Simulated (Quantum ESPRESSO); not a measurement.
Records of electronic-structure calculations. Some values are withheld and marked by numbers in brackets.

MgO (Periclase): zone-centre phonons. It takes space group Fm-3m (No. 225, cubic). The conventional cell has a = 4.160 Å, b = 4.160 Å, c = 4.160 Å, α = 90.00°, β = 90.00°, γ = 90.00°. Nearest to Mg lie 6 O at 2.08 Å. O has 6 Mg at 2.08 Å nearest. Farther neighbours and most contacts between anions are not listed. The calculation used DFT LDA, scalar-relativistic, plane waves, PseudoDojo norm-conserving pseudopotentials in Quantum ESPRESSO 7.5, with cutoff 92 Ry, 12×12×12 k-mesh, fixed occupations, response threshold 1.00e-18, field response on, q point (0, 0, 0) in one of its runs. The space group after relaxation is Fm-3m. The volume per atom is 9.00 Å³ and the gap on the k-mesh is 5.06 eV. The highest optical zone-centre mode (no LO-TO term) is 409.1 cm⁻¹, the highest mode moved by the LO-TO term is [1] and the mean high-frequency dielectric constant is 3.17. The largest Born charge in size (third of the trace) is 1.97 e and the mean static dielectric constant is 9.75. The imaginary optical modes at the zone centre (no q mesh in this session) are none. The database entry behind the starting cell differs from later determinations by our own check (about 0.1 % long). These are harmonic frequencies at zero temperature: anharmonic shifts and linewidths and thermal expansion are left out.

```
CELL_PARAMETERS angstrom
-2.08016 0.00000 2.08016
0.00000 2.08016 2.08016
-2.08016 2.08016 0.00000
ATOMIC_POSITIONS crystal
Mg 0.00000 0.00000 0.00000
O 0.50000 0.50000 0.50000
```

**Question.** What are the withheld values?

[1] highest mode moved by the LO-TO term (MgO (Periclase)): 717.4 cm⁻¹. Along the directions run, the highest mode that the macroscopic field moves lies at 717 cm⁻¹.

Measured cost of this study's runs, whether or not they are used above (LDA, MgO, 2 atoms), on shared hosts:

| program | run | k-mesh | cutoff | hardware | runs | wall time |
| --- | --- | --- | --- | --- | --- | --- |
| Quantum ESPRESSO's pw.x | SCF | 8×8×8 | 92 Ry | 4 MPI ranks of Intel Xeon Platinum 8259CL at 2.50GHz (Skylake/Cascade Lake) | 1 | 3.5 s |
| Quantum ESPRESSO's pw.x | cell relaxation | 10×10×10 | 110 Ry | 4 MPI ranks of Intel Xeon Platinum 8259CL at 2.50GHz (Skylake/Cascade Lake) | 1 | 26 s |
| Quantum ESPRESSO's pw.x | SCF | 12×12×12 | 92 Ry | 4 MPI ranks of Intel Xeon Platinum 8259CL at 2.50GHz (Skylake/Cascade Lake) | 10 | 7.7 to 17 s each |
| Quantum ESPRESSO's ph.x | phonons by linear response | 12×12×12 | 92 Ry | 4 MPI ranks of Intel Xeon Platinum 8259CL at 2.50GHz (Skylake/Cascade Lake) | 10 | 1.8 to 2.7 min each |
| Quantum ESPRESSO's dynmat.x | zone-centre modes, IR and Raman | 12×12×12 | 92 Ry | 1 thread of Intel Xeon Platinum 8259CL at 2.50GHz (Skylake/Cascade Lake) | 4 | 0.61 to 0.63 s each |

Each time is that of one step. Some steps read the files of earlier runs, which need not all be listed here.

[Host names and launcher messages were left out of these logs when they were recorded.]

[Logs are printed without paths, hosts, clocks, repeated set-up lines and the standing remarks that a program may print on its own settings, such as how far it seeks lower states.]

[Hosts, paths, dates, database ids (printed as entryN), source tags and the programs' standing remarks are cut or masked in the printed files.]
